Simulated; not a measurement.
## Formation energy and levels of the complex V_O-H2 in SnO2 (P4_2/mnm)

Aim: at which Fermi levels does V_O-H2 in SnO2 (P4_2/mnm) change its charge? The model is a cell of 72 host atoms with 1 O taken out and 2 H put in.

Program: an electronic-structure code. Level of theory: place-levels on r2SCAN runs: charge-transition levels and formation energies with image-charge correction and potential alignment at the atomic sites; PAW set soft_1. Results are calculated unless marked as measured.

The experiments to compare with:

“Study on the Photocatalytic Properties of Flower-Shaped SnO2” (2022, pmc:9565917) quotes from earlier work for SnO2, rutile (bulk crystal): band gap (experimental gap quoted from earlier work) 3.6 eV [literature value quoted in passing in the paper's theory part; sample, method and …].

## Step 1: Set-up

The cell holds 73 atoms: 24 Sn, 47 O and 2 H. Its edges and angles: a = 9.516 Å, b = 9.516 Å, c = 9.602 Å, α = 90.0°, β = 90.0°, γ = 90.0°. It derives from SnO2 (space group P4_2/mnm). Nearest the centre at fractional (0.403, 0.597, 0.500): H72 at 0.36 Å, H73 at 0.37 Å, Sn25 at 2.06 Å, Sn67 at 2.07 Å, Sn61 at 2.07 Å, O44 at 2.61 Å, O64 at 2.92 Å, O70 at 2.92 Å.

Known beforehand: the electronic dielectric constant, (4.60, 4.60, 4.91), and the static one, (13.48, 13.48, 10.42), from a response run on this crystal (DFPT, PBEsol) at that run's own cell.

The cell's shortest repeat is 9.5 Å.

## Step 2: What was run first

A transition level is the Fermi level at which two charge states cost the same, so each charge needs its own total energy, at its own relaxed structure.

Random displacements of about 0.05 Å break the site symmetry at the start, so that the relaxation can reach a distorted minimum if there is one. Forces are taken at one point at (¼, ¼, ¼). The cell holds 1 electron fewer than the neutral one, with a uniform background that keeps it neutral on the whole. The electron count is odd, so at least one spin is unpaired; this run locks the moment at 1 μB.

The sampling was tested on the host first: at the k-points planned (1x1x1 shifted 0.25 0.25 0.25) its energy lies 0.000 eV an atom from the dense-mesh value, under the bound of 0.02 eV set for this test; that bounds the host's error, not the defect's.

One of the inputs; charge, spin and start change from state to state.

The input, qp1_M1.relax/input.yaml:

```yaml
crystal:
  lattice:
    - [9.51550307, 0.0, 0.0]
    - [0.0, 9.51550307, 0.0]
    - [0.0, 0.0, 9.60204439]
  atoms:
    - { symbol: Sn, position: [0.25, 0.25, 0.16666667] }
    - { symbol: Sn, position: [0.0, 0.0, 0.0] }
[... 4 atom lines left out ...]
    - { symbol: Sn, position: [0.25, 0.25, 0.5] }
[... 1 atom line left out ...]
    - { symbol: O, position: [0.09702862, 0.40297138, 0.5] }
[... 2 atom lines left out ...]
    - { symbol: O, position: [0.34702862, 0.34702862, 0.33333333] }
[... 5 atom lines left out ...]
    - { symbol: O, position: [0.34702862, 0.34702862, 0.66666667] }
[... 3 atom lines left out ...]
    - { symbol: O, position: [0.40297138, 0.59702862, 0.16666667] }
[... 2 atom lines left out ...]
    - { symbol: Sn, position: [0.25, 0.75, 0.5] }
[... 2 atom lines left out ...]
    - { symbol: O, position: [0.15297138, 0.65297138, 0.33333333] }
    - { symbol: O, position: [0.34702862, 0.84702862, 0.33333333] }
[... 3 atom lines left out ...]
    - { symbol: O, position: [0.40297138, 0.59702862, 0.83333333] }
    - { symbol: O, position: [0.15297138, 0.65297138, 0.66666667] }
    - { symbol: O, position: [0.34702862, 0.84702862, 0.66666667] }
[... 8 atom lines left out ...]
    - { symbol: O, position: [0.59702862, 0.40297138, 0.5] }
[... 15 atom lines left out ...]
    - { symbol: Sn, position: [0.75, 0.75, 0.5] }
    - { symbol: Sn, position: [0.5, 0.5, 0.33333333] }
    - { symbol: O, position: [0.59702862, 0.90297138, 0.5] }
[... 1 atom line left out ...]
    - { symbol: O, position: [0.65297138, 0.65297138, 0.33333333] }
[... 2 atom lines left out ...]
    - { symbol: Sn, position: [0.5, 0.5, 0.66666667] }
[... 2 atom lines left out ...]
    - { symbol: O, position: [0.65297138, 0.65297138, 0.66666667] }
[... 1 atom line left out ...]
    - { symbol: H, position: [0.376141, 0.623859, 0.5] }
    - { symbol: H, position: [0.420295, 0.579705, 0.529735] }
  host:
    repeats: [2, 2, 3]
    atoms:
      - { symbol: Sn, position: [0.5, 0.5, 0.5] }
      - { symbol: Sn, position: [0.0, 0.0, 0.0] }
      - { symbol: O, position: [0.19405723, 0.80594277, 0.5] }
      - { symbol: O, position: [0.80594277, 0.19405723, 0.5] }
      - { symbol: O, position: [0.30594277, 0.30594277, 0.0] }
      - { symbol: O, position: [0.69405723, 0.69405723, 0.0] }
total_charge: 1
basis:
  ecutwfc: 500
  xc_grid: 2
hamiltonian:
  xc: r2scan
  pseudopotentials: { kind: paw, paw: { folder: soft_1 } }
kpoints:
  mp_grid: { grid: [1, 1, 1], shift: [0.25, 0.25, 0.25] }
magnetization:
  spin_polarized: true
  initial_magnetization: 1
  spin_locking: { lock_magnetization: hard }
scf:
  occupations: { method: fixed }
  max_iter: 60
output:
  forces: true
  charged_corrections:
    epsilon: [4.6, 4.6, 4.91]
    static_epsilon: [13.48, 13.48, 10.42]
    defect_position: [0.402971, 0.597029, 0.5]
relax:
  f_tol: 0.02
  max_steps: 80
  random_displacement: { amplitude: 0.05, seed: 8333 }
checkpoint:
  write: "../qp1_M1.relax.run"
  compress: false
  write_wavefunctions: true
  write_every: 100000
```

The run is started by

```sh
> dft run input.yaml --threads 8 --pin off --max-ram 15073MiB --backend cpu --events-out ev --progress --plain --runs-dir out
```

Defect states can disperse in a cell of this size, so the energy is taken again at a 2×2×2 shifted mesh, on the relaxed structure.

The run of this state that the levels use, under r2SCAN:

The input, qp1_M1.point/input.yaml:

```yaml
crystal:
  checkpoint: "../qp1_M1.relax.run"
  host: checkpoint
total_charge: 1
basis:
  ecutwfc: 500
  xc_grid: 2
hamiltonian:
  xc: r2scan
  pseudopotentials: { kind: paw, paw: { folder: soft_1 } }
kpoints:
  mp_grid: { grid: [2, 2, 2], shift: [0.5, 0.5, 0.5] }
magnetization:
  spin_polarized: true
  initial_magnetization: 1
  spin_locking: { lock_magnetization: hard }
scf:
  occupations: { method: fermi_dirac, width: 0.01 }
  max_iter: 60
output:
  forces: true
  eigenvalues: true
  charged_corrections:
    epsilon: [4.6, 4.6, 4.91]
    static_epsilon: [13.48, 13.48, 10.42]
    defect_position: [0.402971, 0.597029, 0.5]
  eigenstates: { localisation: true }
  populations: true
  efg: {}
checkpoint:
  read: "../qp1_M1.relax.run"
  write: "../qp1_M1.point.run"
  compress: false
  write_wavefunctions: false
  write_every: 100000
```

Relaxations under r2SCAN at one point at (¼, ¼, ¼); times on 8 threads of Arm Neoverse V2, shared host:

```tsv
charge	moment (μB)	occupations	outcome	steps	largest displacement against the far atoms (Å)	time
0	0	fixed	converged	15	0.88	3.2 min
0	2	fixed	converged	11	0.42	5.7 min
+1	1	fixed	converged	15	0.57	7.6 min
```

Single points under r2SCAN at a 2×2×2 shifted mesh; times on 8 threads of Arm Neoverse V2, shared host:

```tsv
charge	moment (μB)	occupations	outcome	time
0	0	fermi-dirac	converged	85 s
0	2	fermi-dirac	converged	3.5 min
+1	1	fermi-dirac	converged	3.1 min
```

Distances (Å) from the ideal centre to the nearest atoms after relaxation with r2SCAN:

```tsv
charge	moment (μB)	1.	2.	3.	4.	5.	6.
0	0	H 0.88	H 0.88	Sn 2.12	Sn 2.12	Sn 2.13	O 2.56
0	2	H 0.36	H 0.56	Sn 2.22	Sn 2.25	Sn 2.28	O 2.61
+1	1	H 0.48	H 0.48	Sn 2.20	Sn 2.21	Sn 2.29	O 2.55
```

## Step 3: Levels against the band edges, r2SCAN

A charged cell interacts with its images and the background, and its potential has another zero than the host's. place-levels removes the first by a point-charge model, screened by the static dielectric constant since the ions have relaxed around the charge, and the second by comparing potentials at atoms far from the defect.

The host is a run of the defect-free crystal in the same cutoffs, grids and k-points, so that basis and sampling errors cancel in part in the differences. The host is run in a cell of 6 atoms on a matching mesh. Its band edges are searched through the zone by a band path, so the gap is smaller than, or equal to, that on the mesh. Chemical potentials are energies per atom of O (O2 molecule) and H (H2 molecule), run with the same functional and cutoff.

The input, levels.point.yaml:

```yaml
host:
  run: host.point.run
states: [q0.point.run, q0_M2.point.run, qp1_M1.point.run]
geometry_from:
  q0.point.run: q0.relax.run
  q0_M2.point.run: q0_M2.relax.run
  qp1_M1.point.run: qp1_M1.relax.run
  host.point.run: host.relax.run
chemical_potentials:
  O:
    energy: -565.989614
    dataset: <sha256 of the dataset>
  H:
    energy: -15.945394
    dataset: "<sha256 of the dataset>"
epsilon: [4.6, 4.6, 4.91]
static_epsilon: [13.48, 13.48, 10.42]
vertical:
  - { from: qp1_M1.point.run, to: qp1_M1.point_neutral.run }
```

The run is started by

```sh
> dft place-levels levels.point.yaml -- --threads 8 --pin off --max-ram 15073MiB
```

Numbers of over 12 decimals in the logs are rounded to 6 here.

Output:

```text
[... repeated set-up lines and file paths are left out, and long positions are rounded to six places ...]
(+1/0) 1.307 eV above the valence edge, 0.488 eV under the conduction edge
formation energy of charge +1: +4.250 eV with the Fermi level at the valence edge
formation energy of charge 0: +5.557 eV with the Fermi level at the valence edge
vertical +1 to 0: no energy, since no alignment is typed
  the change from vertical[0].from (qp1_M1.point.run) to vertical[0].to (qp1_M1.point_neutral.run): by its spins about the atoms it stands at 0.430 0.569 0.501, with an rms radius of about 2.4 Å (1.2 1.2 1.7 Å across the planes of the cell's vectors); [...]
  edges by r2scan, gap 1.795 eV; the host is sampled to repeats of 26.91 Å
  the defect's cells are sampled to repeats of 26.91 Å, like sampling
  charge +1: -171701.4020 eV with its correction of +0.113 eV, at epsilon [13.48, 13.48, 10.42], aligned at sites: -0.0590 eV, mean over 39 atomic sites at or beyond 4.76 Å from the defect at [0.4030, 0.5970, 0.5000], with -0.006694 for the charge's moments [...]
  charge 0: +0.000 eV for its dipole among its images, +0.018 omitted
  charge 0: states[1] (q0_M2.point.run) stands 1.489 eV higher, with a moment of 2.00 μB against 0.00
  of states[2] (qp1_M1.point.run): its displacements don't fall off away from the defect: farther atoms stand 0.041 Å off the host's places. [...]
  of states[0] (q0.point.run): its displacements don't fall off away from the defect: farther atoms stand 0.021 Å off the host's places. [...]
  of states[1] (q0_M2.point.run): its displacements don't fall off away from the defect: farther atoms stand 0.039 Å off the host's places. [...]
  of vertical[0].from (qp1_M1.point.run): its displacements don't fall off away from the defect: farther atoms stand 0.041 Å off the host's places. [...]
  of vertical[0].to (qp1_M1.point_neutral.run): its displacements don't fall off away from the defect: farther atoms stand 0.041 Å off the host's places. [...]
```

Run time: 0.28 s. Hardware: 8 threads of Arm Neoverse V2, shared host.

Levels between the charges placed, in eV above the valence top:

```tsv
	gap (eV)	(+1/0)
r2SCAN	1.80	1.31
```

Corrections by state:

```tsv
charge	moment (μB)	image terms and alignment (eV)	band filling (eV)	ε used	over the lowest of its charge, as the program ranks them, band filling apart (eV)
+1	1.0	0.113	-	principal values (10.42, 13.48, 13.48)	0.000
0	0.0	0.000	-	-	0.000
0	2.0	0.000	-	-	1.489
```

The charged structures listed were also run neutral, and place-levels reads from each pair, by the potential or the spins, how wide the charge is by which they differ; that can be the carrier of either run.

```tsv
charge	rms radius (Å)	spread where it is widest against the cell (Å)	wide from (Å)	reading
+1	2.4	1.66	1.66	narrow
```

The neutral runs of these pairs need not share the spin of the lowest neutral state, and very wide values only mean spread over the cell.

From the program's caveats on the states, each cut to its opening words:

- charge +1 (1 μB): its displacements don't fall off away from the defect: farther atoms stand 0.041 Å off the host's places
- charge +1 (1 μB), 0 (2 μB): flagged: stability check not made
- charge 0: its displacements don't fall off away from the defect: farther atoms stand 0.021 Å off the host's places
- charge 0 (2 μB): its displacements don't fall off away from the defect: farther atoms stand 0.039 Å off the host's places
- charge 0 (2 μB): its moments are held at its close (magnetization.spin_locking), by a field of 0.221 eV a Bohr magneton, and its energy and levels are of the state that this [...]

The host's formation energy from the elements is -1.867 eV per atom; it sets how far the chemical potentials can move.

Limit set by the element alone; other compounds of these elements are not counted. Chemical potentials from the elements' reference states: O 0.00 eV, Sn -5.60 eV, H 0.00 eV. Formation energies (O-rich), with the Fermi level at the valence top and at the conduction bottom (gap 1.80 eV):

```tsv
charge	at valence top (eV)	at conduction bottom (eV)	correction included (eV)
+1	4.25	6.05	0.11
0	5.56	5.56	0.00
```

```json
{"Fermi level (eV)": "0.00", "lowest formation energy (eV)": "4.25"}
{"Fermi level (eV)": "0.16", "lowest formation energy (eV)": "4.41"}
{"Fermi level (eV)": "0.33", "lowest formation energy (eV)": "4.58"}
{"Fermi level (eV)": "0.49", "lowest formation energy (eV)": "4.74"}
{"Fermi level (eV)": "0.65", "lowest formation energy (eV)": "4.90"}
{"Fermi level (eV)": "0.82", "lowest formation energy (eV)": "5.07"}
{"Fermi level (eV)": "0.98", "lowest formation energy (eV)": "5.23"}
{"Fermi level (eV)": "1.14", "lowest formation energy (eV)": "5.39"}
{"Fermi level (eV)": "1.31", "lowest formation energy (eV)": "5.56"}
{"Fermi level (eV)": "1.47", "lowest formation energy (eV)": "5.56"}
{"Fermi level (eV)": "1.63", "lowest formation energy (eV)": "5.56"}
{"Fermi level (eV)": "1.80", "lowest formation energy (eV)": "5.56"}
```

Limit set by the element alone; other compounds of these elements are not counted. Chemical potentials from the elements' reference states: Sn 0.00 eV, O -2.80 eV, H 0.00 eV. Formation energy by charge state (Sn-rich; gap 1.80 eV):

```tsv
charge	at valence top (eV)	at conduction bottom (eV)	correction included (eV)
+1	1.45	3.24	0.11
0	2.76	2.76	0.00
```

(Fermi level (eV), lowest formation energy (eV)): (0.00, 1.45), (0.16, 1.61), (0.33, 1.78), (0.49, 1.94), (0.65, 2.10), (0.82, 2.26), (0.98, 2.43), (1.14, 2.59), (1.31, 2.76), (1.47, 2.76), (1.63, 2.76), (1.80, 2.76)

## Step 4: The same at the relaxations' own k-points

The relaxations' own energies give the levels at their sampling, for comparison.

The input, levels.relax_mesh.yaml:

```yaml
host:
  run: host.relax.run
states: [q0.relax.run, q0_M2.relax.run, qp1_M1.relax.run]
chemical_potentials:
  O:
    energy: -565.989614
    dataset: <sha256 of the dataset>
  H:
    energy: -15.945394
    dataset: "<sha256 of the dataset>"
```

The run is started by

```sh
> dft place-levels levels.relax_mesh.yaml -- --threads 8 --pin off --max-ram 15073MiB
```

Output:

```text
(+1/0) 1.303 eV above the valence edge, 0.492 eV under the conduction edge
formation energy of charge +1: +4.253 eV with the Fermi level at the valence edge
formation energy of charge 0: +5.556 eV with the Fermi level at the valence edge
  edges by r2scan, gap 1.795 eV; the host is sampled to repeats of 13.46 Å
[... the lines on each state left out ...]
```

It took 0.11 s on 8 threads.

Levels between neighbouring charges, in eV above the valence top:

```tsv
	gap (eV)	(+1/0)
one point at (¼, ¼, ¼)	1.80	1.30
a 2×2×2 shifted mesh	1.80	1.31
```

Going from one point at (¼, ¼, ¼) to a 2×2×2 shifted mesh moves the levels that carry no band-filling term by up to 0.00 eV and formation energies against the elements by up to 0.00 eV.

## Step 5: Results

| Quantity | Value |
| --- | --- |
| gap of the host | 1.80 eV (r2SCAN) |
| level (plus 1/0) | 1.31 eV above the valence top |
| lowest of the charges placed, just above the valence top (0.02 eV) | +1 |
| lowest of the charges placed, just below the conduction bottom (0.02 eV) | 0 |
| lowest formation energy at mid-gap of the charges run, O-rich | 5.15 eV |
| lowest formation energy at mid-gap of the charges run, Sn-rich | 2.35 eV |

In words: Of the charges placed (0 and +1), the lowest changes at 1.31 eV (+1/0) above the valence top, in a gap of 1.80 eV. Charges above +1 and below 0 were not placed, so these runs say nothing of levels that involve them. States placed: +1 at 1 μB; 0 at 0 μB and 2 μB. Other spin states or structures, where not listed, weren't placed. H is taken at its element; compounds, which aren't counted here, bound the chemical potentials and would shift these formation energies. Going from one point at (¼, ¼, ¼) to a 2×2×2 shifted mesh moves the levels that carry no band-filling term by up to 0.00 eV and formation energies against the elements by up to 0.00 eV. What this leaves open: r2SCAN makes the gap too small and tends to spread out bound carriers; where a gas molecule sets a chemical potential or the host's formation energy, its binding is uncorrected; spin–orbit coupling, which can matter with heavy atoms, is left out.

Comparison with the measured values:

| quantity | measured | r2SCAN |
| --- | --- | --- |
| band gap (least gap of the host) (eV) | 3.6 | 1.80 (-1.80 eV) |

Measured values from pmc:9565917 (2022).

How well it matches: The band gap is off by -1.80 eV. Local and semilocal functionals usually give gaps below the measured ones. Spin-orbit coupling, left out here, can change the gap with such heavy elements. Zero-point and thermal motion shift the measured gap.

[Logs are printed without paths, hosts, clocks, repeated set-up lines and the standing remarks that a program may print on its own settings, such as how far it seeks lower states.]

[Hosts, paths, dates, database ids (printed as entryN), source tags and the programs' standing remarks are cut or masked in the printed files.]

[Where a table of states has a column of steps, it counts the stored structures, which are thinned; the runs took as many ionic steps or more.]

[A defect's name tells the site on which it was built; relaxed atoms can leave that site.]

[For some hosts the program warned that the k-mesh of the response run may be too coarse for force constants and the static dielectric constant; such warnings are not shown here.]
